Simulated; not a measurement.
# TlBi2 (P6/mmm): phonons and vibrational spectra

Task: relax TlBi2 (P6/mmm), then find its harmonic phonons.

Main program and level: unnamed code; DFT PBEsol, scalar-relativistic, plane waves, PAW; PAW set soft_1.

Report form: the programs' logs are mostly left out.

**1. The structure**

It takes space group P6/mmm (No. 191, hexagonal). The conventional cell has a = 5.709 Å, b = 5.709 Å, c = 3.394 Å, α = 90.00°, β = 90.00°, γ = 120.00°. Tl has 2 Tl at 3.39 Å and 12 Bi at 3.71 Å nearest. Bi has 5 Bi at 3.30 to 3.39 Å and 6 Tl at 3.71 Å nearest. Farther neighbours are not listed.

**2. Bringing the structure to rest**

Harmonic phonons are second derivatives at a point where the forces vanish, and they are wanted at zero stress, so atoms and cell are relaxed first.

The input, input.yaml:

```yaml
crystal:
  lattice:
    - [5.7086645028, 0.0, 0.0]
    - [-2.8543322514, 4.9438484811, 0.0]
    - [0.0, 0.0, 3.39375558]
  atoms:
    - { symbol: Tl, position: [0.0, 0.0, 0.0] }
    - { symbol: Bi, position: [0.66666667, 0.33333333, 0.5] }
    - { symbol: Bi, position: [0.33333333, 0.66666667, 0.5] }
kpoints:
  mp_grid: { grid: [12, 12, 16] }
hamiltonian:
  xc: pbesol
  pseudopotentials: { kind: paw, paw: { folder: soft_1 }, xc_functional: pbe }
scf:
  occupations: { method: gaussian, width: 0.1 }
output:
  forces: true
  stress: true
  eigenvalues: true
relax:
  adjacent_minimum: "off"
  f_tol: 0.005
  max_steps: 80
  cell: { stress_tol: 0.05 }
```

The run is started by

```sh
dft run input.yaml --threads 4 --pin off --max-ram 8192MiB --backend cpu --events-out ev --progress --plain --runs-dir out
```

It took 18 s on 4 threads of Arm Neoverse V2, shared host; peak memory 0.64 GiB.

Relaxation path:

| step | energy less that of the first step (eV) | largest force component (eV/Å) | pressure (GPa) | volume (Å³) |
| --- | --- | --- | --- | --- |
| 1 | 0.0000 | 0.0000 | -1.88 | 95.78 |
| 2 | -0.0256 | 0.0000 | 0.32 | 91.15 |
| 3 | -0.0262 | 0.0000 | -0.02 | 91.80 |
| 4* | -0.0259 | 0.0000 | -0.02 | 91.80 |

Relaxation steps marked * repeat the geometry before them on a plane-wave basis chosen anew for their cell, so energy and pressure can jump there.

Forces are held to the 24 operations that the run works with; a distortion that breaks them can't arise in this run.

| conventional cell, symmetrised | before | after | change |
| --- | --- | --- | --- |
| a (Å) | 5.709 | 5.613 | -1.7 % |
| b (Å) | 5.709 | 5.613 | -1.7 % |
| c (Å) | 3.394 | 3.365 | -0.9 % |
| volume (Å³/atom) | 31.93 | 30.60 | -4.2 % |

Final coordinates:

```cif
data_structure
_symmetry_space_group_name_H-M 'P 1'
_symmetry_Int_Tables_number 1
_cell_length_a 5.6130
_cell_length_b 5.6130
_cell_length_c 3.3646
_cell_angle_alpha 90.000
_cell_angle_beta 90.000
_cell_angle_gamma 120.000
_cell_volume 91.80
loop_
_atom_site_label
_atom_site_type_symbol
_atom_site_fract_x
_atom_site_fract_y
_atom_site_fract_z
_atom_site_occupancy
Tl1 Tl 0.00000 0.00000 0.00000 1
Bi2 Bi 0.66667 0.33333 0.50000 1
Bi3 Bi 0.33333 0.66667 0.50000 1
```

This step gave:

| Item | Value |
| --- | --- |
| pressure | -0.02410 GPa |
| volume per atom | 30.60 Å³ |
| gap on the k-mesh | 0 eV |

In this step the volume went from 31.93 to 30.60 Å³/atom.

**3. Relaxing to small forces for the phonons**

Phonons need a cell at rest on their own settings, so the relaxation is repeated with tight tolerances on forces and stress, using the mesh and the filling of the phonon run that follows.

input.yaml, the sections that differ from step 2:

```yaml
crystal:
  lattice:
    - [5.6129904495, 0.0, 0.0]
    - [-2.8064952248, 4.8609923205, 0.0]
    - [0.0, 0.0, 3.364568687]
  atoms:
    - { symbol: Tl, position: [0.0, 0.0, 0.0] }
    - { symbol: Bi, position: [0.6666666667, 0.3333333333, 0.5] }
    - { symbol: Bi, position: [0.3333333333, 0.6666666667, 0.5] }
scf:
  occupations: { method: methfessel_paxton, width: 0.2 }
relax:
  adjacent_minimum: "off"
  f_tol: 0.001
  max_steps: 60
  cell: { stress_tol: 0.01 }
# kpoints, hamiltonian, output: as in step 2
```

It took 16 s on 4 threads; peak memory 0.62 GiB; 64 s of CPU time.

Little changed from the start: no atom moved by 0.005 Å and no cell edge by 0.1 %.

This step gave:

| Quantity | Value |
| --- | --- |
| pressure | -1.18e-5 GPa |
| volume per atom | 30.58 Å³ |

The forces vanish by symmetry and the pressure is 0.000 GPa, within the tolerances set. The cell now holds 30.58 Å³/atom.

**4. Zone-centre response**

The zone centre comes first: it holds the modes that light can see, as far as symmetry allows. No field response is asked, since the mesh shows no gap.

input.yaml, the sections that differ from step 3:

```yaml
crystal:
  lattice:
    - [5.6101827005, 0.0, 0.0]
    - [-2.8050913503, 4.8585607385, 0.0]
    - [0.0, 0.0, 3.3653677727]
  atoms:
    - { symbol: Tl, position: [0.0, 0.0, 0.0] }
    - { symbol: Bi, position: [0.6666666667, 0.3333333333, 0.5] }
    - { symbol: Bi, position: [0.3333333333, 0.6666666667, 0.5] }
output:
  eigenvalues: true
phonons:
  method: dfpt
# kpoints, hamiltonian, scf: as in step 3
# relax: removed
```

It took 88 s on 4 threads; peak memory 2.8 GiB; 5.6 min of CPU time.

Numbers from this step:

| Quantity | Value |
| --- | --- |
| sum-rule residual before enforcement | 3.81e-4 eV/Å² |
| point group | 6/mmm |
| highest optical mode at the zone centre (no LO-TO term) | 75.8 cm⁻¹ |
| lowest optical zone-centre mode | 25.8 cm⁻¹ |

Patterns of degenerate modes are one choice out of their space. The modes at Γ (shares of kinetic energy by element, %):

| mode | frequency (cm⁻¹) | symmetry | Tl % | Bi % |
| --- | --- | --- | --- | --- |
| 1 | 0.0 | acoustic | 33 | 67 |
| 2 | 0.0 | acoustic | 33 | 67 |
| 3 | 0.0 | acoustic | 33 | 67 |
| 4 | 25.8 | B1g | 0 | 100 |
| 5 | 34.9 | A2u | 67 | 33 |
| 6 | 52.4 | E1u | 67 | 33 |
| 7 | 52.4 | E1u | 67 | 33 |
| 8 | 75.8 | E2g | 0 | 100 |
| 9 | 75.8 | E2g | 0 | 100 |

Displacements in mode 4 (25.8 cm⁻¹), the largest set to 1:
```
Tl1  0.00  0.00  0.00
Bi2  0.00  0.00 -1.00
Bi3  0.00  0.00  1.00
```

Displacements in mode 9 (75.8 cm⁻¹), the largest set to 1:
```
Tl1  0.00  0.00  0.00
Bi2 -1.00 -0.13  0.00
Bi3  1.00  0.13  0.00
```

Before it was imposed, the acoustic sum rule was missed by 3.8e-4 eV/Å². Small misses are needed for a sound result but don't prove that mesh and cutoff are converged. The lowest optical mode is real, 25.8 cm⁻¹.

**5. The dispersion**

Stability and thermal properties need the whole zone. Linear response on a 2×2×4 q mesh gives force constants as far as a supercell of that size would.

Changes to input.yaml since step 4:

```diff
@@ -20 +20,9 @@
   method: dfpt
+  qmesh: [2, 2, 4]
+  temperatures: { t_max: 1000, t_step: 50 }
+  qpath:
+    path:
+      - [[0.0, 0.0, 0.0], [0.5, 0.0, 0.0], [0.33333333, 0.33333333, 0.0], [0.0, 0.0, 0.0], [0.0, 0.0, 0.5], [0.5, 0.0, 0.5], [0.33333333, 0.33333333, 0.5], [0.0, 0.0, 0.5]]
+      - [[0.5, 0.0, 0.5], [0.5, 0.0, 0.0]]
+      - [[0.33333333, 0.33333333, 0.5], [0.33333333, 0.33333333, 0.0]]
+    npoints: 10
```

Run time: 11 min. Hardware: 4 threads; peak memory 3.8 GiB; 42 min of CPU time.

This step gave:

- sum-rule residual before enforcement: 3.80e-4 eV/Å²
- lowest frequency on the path: 0 cm⁻¹
- highest frequency on the path or at a solved wavevector: 82.6 cm⁻¹
- mean frequency: 51.1 cm⁻¹
- Debye temperature (second moment): 101 K
- logarithmic mean frequency: 47.7 cm⁻¹
- lowest mode on the q mesh (acoustic modes at Γ apart): 22.96 cm⁻¹
- zero-point energy per atom: 9.5 meV
- heat capacity at 300 K: 24.80 J/(mol atoms K)
- vibrational entropy at 300 K: 61.78 J/(mol atoms K)

Frequencies (cm⁻¹) solved at each irreducible wavevector; negative means imaginary. Frequencies by wavevector, by row:

| q in reciprocal lattice units | star | mode 1 | mode 2 | mode 3 | mode 4 | mode 5 | mode 6 | mode 7 | mode 8 | mode 9 |
| --- | --- | --- | --- | --- | --- | --- | --- | --- | --- | --- |
| 0 0 0 | 1 | 0 | 0 | 0 | 25.8 | 34.9 | 52.4 | 52.4 | 75.8 | 75.8 |
| 0 0 0.25 | 2 | 23 | 23 | 50 | 50 | 52.6 | 62.3 | 64.1 | 78.2 | 78.2 |
| 0 0 -0.5 | 1 | 39.8 | 39.8 | 43.3 | 43.3 | 44.2 | 50.6 | 69.8 | 78 | 78 |
| 0 -0.5 0 | 3 | 23 | 24.4 | 24.6 | 28.7 | 35 | 40 | 59.6 | 71.7 | 73.7 |
| 0 -0.5 0.25 | 6 | 29.3 | 30.4 | 39.9 | 48.9 | 51.5 | 63.3 | 72.7 | 73.7 | 79.2 |
| 0 -0.5 -0.5 | 3 | 29.6 | 34.4 | 34.7 | 39 | 53.9 | 58.2 | 62.4 | 76.8 | 78.9 |

Interpolated from a 2×2×4 q mesh. The phonon branches at the labelled points (cm⁻¹):

| point | branch 1 | branch 2 | branch 3 | branch 4 | branch 5 | branch 6 | branch 7 | branch 8 | branch 9 |
| --- | --- | --- | --- | --- | --- | --- | --- | --- | --- |
| Γ | 0 | 0 | 0 | 26 | 35 | 52 | 52 | 76 | 76 |
| halfway | 14 | 21 | 29 | 35 | 40 | 42 | 44 | 74 | 75 |
| M | 23 | 24 | 25 | 29 | 35 | 40 | 60 | 72 | 74 |
| halfway | 23 | 25 | 29 | 29 | 34 | 38 | 60 | 68 | 77 |
| K | 22 | 28 | 31 | 31 | 34 | 34 | 64 | 64 | 78 |
| halfway | 16 | 23 | 29 | 34 | 40 | 41 | 46 | 73 | 76 |
| Γ | 0 | 0 | 0 | 26 | 35 | 52 | 52 | 76 | 76 |
| halfway | 23 | 23 | 50 | 50 | 53 | 62 | 64 | 78 | 78 |
| A | 40 | 40 | 43 | 43 | 44 | 51 | 70 | 78 | 78 |
| halfway | 33 | 39 | 39 | 43 | 44 | 53 | 70 | 77 | 78 |
| L | 30 | 34 | 35 | 39 | 54 | 58 | 62 | 77 | 79 |
| halfway | 29 | 31 | 39 | 44 | 56 | 56 | 61 | 71 | 82 |
| H | 29 | 29 | 43 | 51 | 51 | 61 | 61 | 61 | 83 |
| halfway | 32 | 37 | 40 | 44 | 45 | 53 | 70 | 74 | 80 |
| A | 40 | 40 | 43 | 43 | 44 | 51 | 70 | 78 | 78 |
| jump to L | 30 | 34 | 35 | 39 | 54 | 58 | 62 | 77 | 79 |
| halfway | 29 | 30 | 40 | 49 | 51 | 63 | 73 | 74 | 79 |
| M | 23 | 24 | 25 | 29 | 35 | 40 | 60 | 72 | 74 |
| jump to H | 29 | 29 | 43 | 51 | 51 | 61 | 61 | 61 | 83 |
| halfway | 30 | 35 | 35 | 50 | 57 | 57 | 72 | 72 | 82 |
| K | 22 | 28 | 31 | 31 | 34 | 34 | 64 | 64 | 78 |

Tetrahedra on a 14×14×20 mesh, mean over bins of 1 cm-1. Interpolated from a 2×2×4 q mesh. The phonon density of states by wavenumber; read off at these points:

| wavenumber (cm⁻¹) | phonon density of states (1/cm⁻¹/cell) |
| --- | --- |
| 0.5 | 1.0e-5 |
| 2.5 | 1.6e-4 |
| 4.5 | 5.5e-4 |
| 7.5 | 0.00169 |
| 9.5 | 0.00282 |
| 11.5 | 0.0044 |
| 13.5 | 0.00689 |
| 16.5 | 0.0123 |
| 18.5 | 0.0171 |
| 20.5 | 0.0231 |
| 22.5 | 0.0503 |
| 24.5 | 0.100 |
| 27.5 | 0.0887 |
| 29.5 | 0.134 |
| 31.5 | 0.209 |
| 33.5 | 0.284 |
| 35.5 | 0.241 |
| 38.5 | 0.230 |
| 39.5 | 0.257 |
| 40.5 | 0.178 |
| 42.5 | 0.144 |
| 43.5 | 0.199 |
| 44.5 | 0.173 |
| 47.5 | 0.133 |
| 49.5 | 0.122 |
| 51.5 | 0.117 |
| 53.5 | 0.121 |
| 55.5 | 0.115 |
| 58.5 | 0.124 |
| 60.5 | 0.115 |
| 62.5 | 0.150 |
| 64.5 | 0.0736 |
| 66.5 | 0.107 |
| 69.5 | 0.120 |
| 71.5 | 0.116 |
| 73.5 | 0.128 |
| 75.5 | 0.235 |
| 78.5 | 0.191 |
| 79.5 | 0.226 |
| 80.5 | 0.171 |
| 82.5 | 0.0180 |

The partial phonon density of states has structure finer than the step of the table below, so its rows give means over 5 cm⁻¹, whole bins alone (the curve runs from -10 to 94.9 cm⁻¹). Peaks (cm⁻¹: height): Bi 34.2: 0.108, 45.4: 0.105, 77.1: 0.183; Tl 34.2: 0.140.

Phonopy on the run's constants, 11x11x17 mesh, Gaussian sigma 2.0 cm-1. Interpolated from a 2×2×4 q mesh. Table of partial phonon density of states by wavenumber; means over each step; values in 1/cm⁻¹/cell:

| wavenumber (cm⁻¹) | Bi | Tl |
| --- | --- | --- |
| -5 | 2.2e-5 | 1.0e-5 |
| 0 | 2.0e-4 | 9.8e-5 |
| 5 | 7.8e-4 | 4.0e-4 |
| 10 | 0.00238 | 0.00127 |
| 15 | 0.00647 | 0.00369 |
| 20 | 0.0220 | 0.00971 |
| 25 | 0.0596 | 0.0244 |
| 30 | 0.0826 | 0.0788 |
| 35 | 0.102 | 0.135 |
| 40 | 0.0776 | 0.115 |
| 45 | 0.100 | 0.0556 |
| 50 | 0.0886 | 0.0370 |
| 55 | 0.0879 | 0.0291 |
| 60 | 0.0948 | 0.0288 |
| 65 | 0.0765 | 0.0250 |
| 70 | 0.0906 | 0.0269 |
| 75 | 0.156 | 0.0158 |
| 80 | 0.136 | 0.0103 |
| 85 | 0.0163 | 0.00244 |
| 90 | 6.1e-5 | 1.5e-5 |

Harmonic thermodynamic functions per atom, from the density of states. Interpolated from a 2×2×4 q mesh. Thermodynamic functions, by row:

| T (K) | F_vib (meV/atom) | S (J/mol-atom/K) | C_V (J/mol-atom/K) |
| --- | --- | --- | --- |
| 0 | 9.5 | 0 | 0 |
| 50 | 5.37 | 19.35 | 20.65 |
| 100 | -9.06 | 34.93 | 23.73 |
| 200 | -54.93 | 51.76 | 24.63 |
| 300 | -114.1 | 61.78 | 24.8 |
| 400 | -182 | 68.93 | 24.86 |
| 500 | -256.4 | 74.48 | 24.89 |
| 600 | -336.1 | 79.02 | 24.91 |
| 700 | -420 | 82.86 | 24.92 |
| 800 | -507.6 | 86.19 | 24.92 |
| 900 | -598.5 | 89.12 | 24.93 |
| 1000 | -692.3 | 91.75 | 24.93 |

Harmonic mean-square displacement, third of the trace. Interpolated from a 2×2×4 q mesh. Mean square displacements, by row:

| T (K) | Tl1 U_eq (Å²) | Bi2 U_eq (Å²) | Bi3 U_eq (Å²) |
| --- | --- | --- | --- |
| 0 | 0.00211 | 0.00171 | 0.00171 |
| 100 | 0.00866 | 0.00641 | 0.00641 |
| 300 | 0.02545 | 0.01873 | 0.01873 |
| 600 | 0.0508 | 0.03736 | 0.03736 |

Symmetry leaves 6 wavevectors to solve. The lowest mode among them, the acoustic zeros apart, lies at q = (0, -0.5, 0) and is real, 23.0 cm⁻¹.

**6. What came out**

* space group after relaxation (within 0.01 Å): P6/mmm
* volume per atom: 30.6 Å³
* electronic character: no gap on this mesh
* highest optical mode at the zone centre (no LO-TO term): 75.8 cm⁻¹
* lowest optical zone-centre mode: 25.8 cm⁻¹
* lowest mode on the q mesh (acoustic modes at Γ apart): 23.0 cm⁻¹
* highest frequency on the path or at a solved wavevector: 82.6 cm⁻¹
* zero-point energy per atom: 9.5 meV
* heat capacity at 300 K: 24.8 J/(mol atoms K)
* vibrational entropy at 300 K: 61.8 J/(mol atoms K)
* Debye temperature (second moment): 101 K
* imaginary modes on the 2×2×4 q mesh: none

In words: The structure is a minimum as far as tested: no mode is imaginary at the 6 irreducible wavevectors of the 2×2×4 mesh, and the softest away from the acoustic zeros lies at 23 cm⁻¹. The optical modes at Γ span 26 to 76 cm⁻¹. The highest mode in this list at Γ, 75.8 cm⁻¹, is mostly motion of Bi (100 % of the kinetic energy). With no gap, or one that is small against the smearing, the frequencies hang on the k mesh and the smearing, most of all near Kohn anomalies. The phonon runs are without spin polarisation, although the cell has an odd electron count. Spin-orbit coupling is left out, which can matter for the heavy elements here. The PAW files were made for PBE and serve the other functionals too. These are harmonic frequencies at zero temperature: anharmonic shifts, linewidths and thermal expansion are left out.

[Logs are printed without paths, hosts, clocks, repeated set-up lines and the standing remarks that a program may print on its own settings, such as how far it seeks lower states.]

[Hosts, paths, dates, database ids (printed as entryN), source tags and the programs' standing remarks are cut or masked in the printed files.]
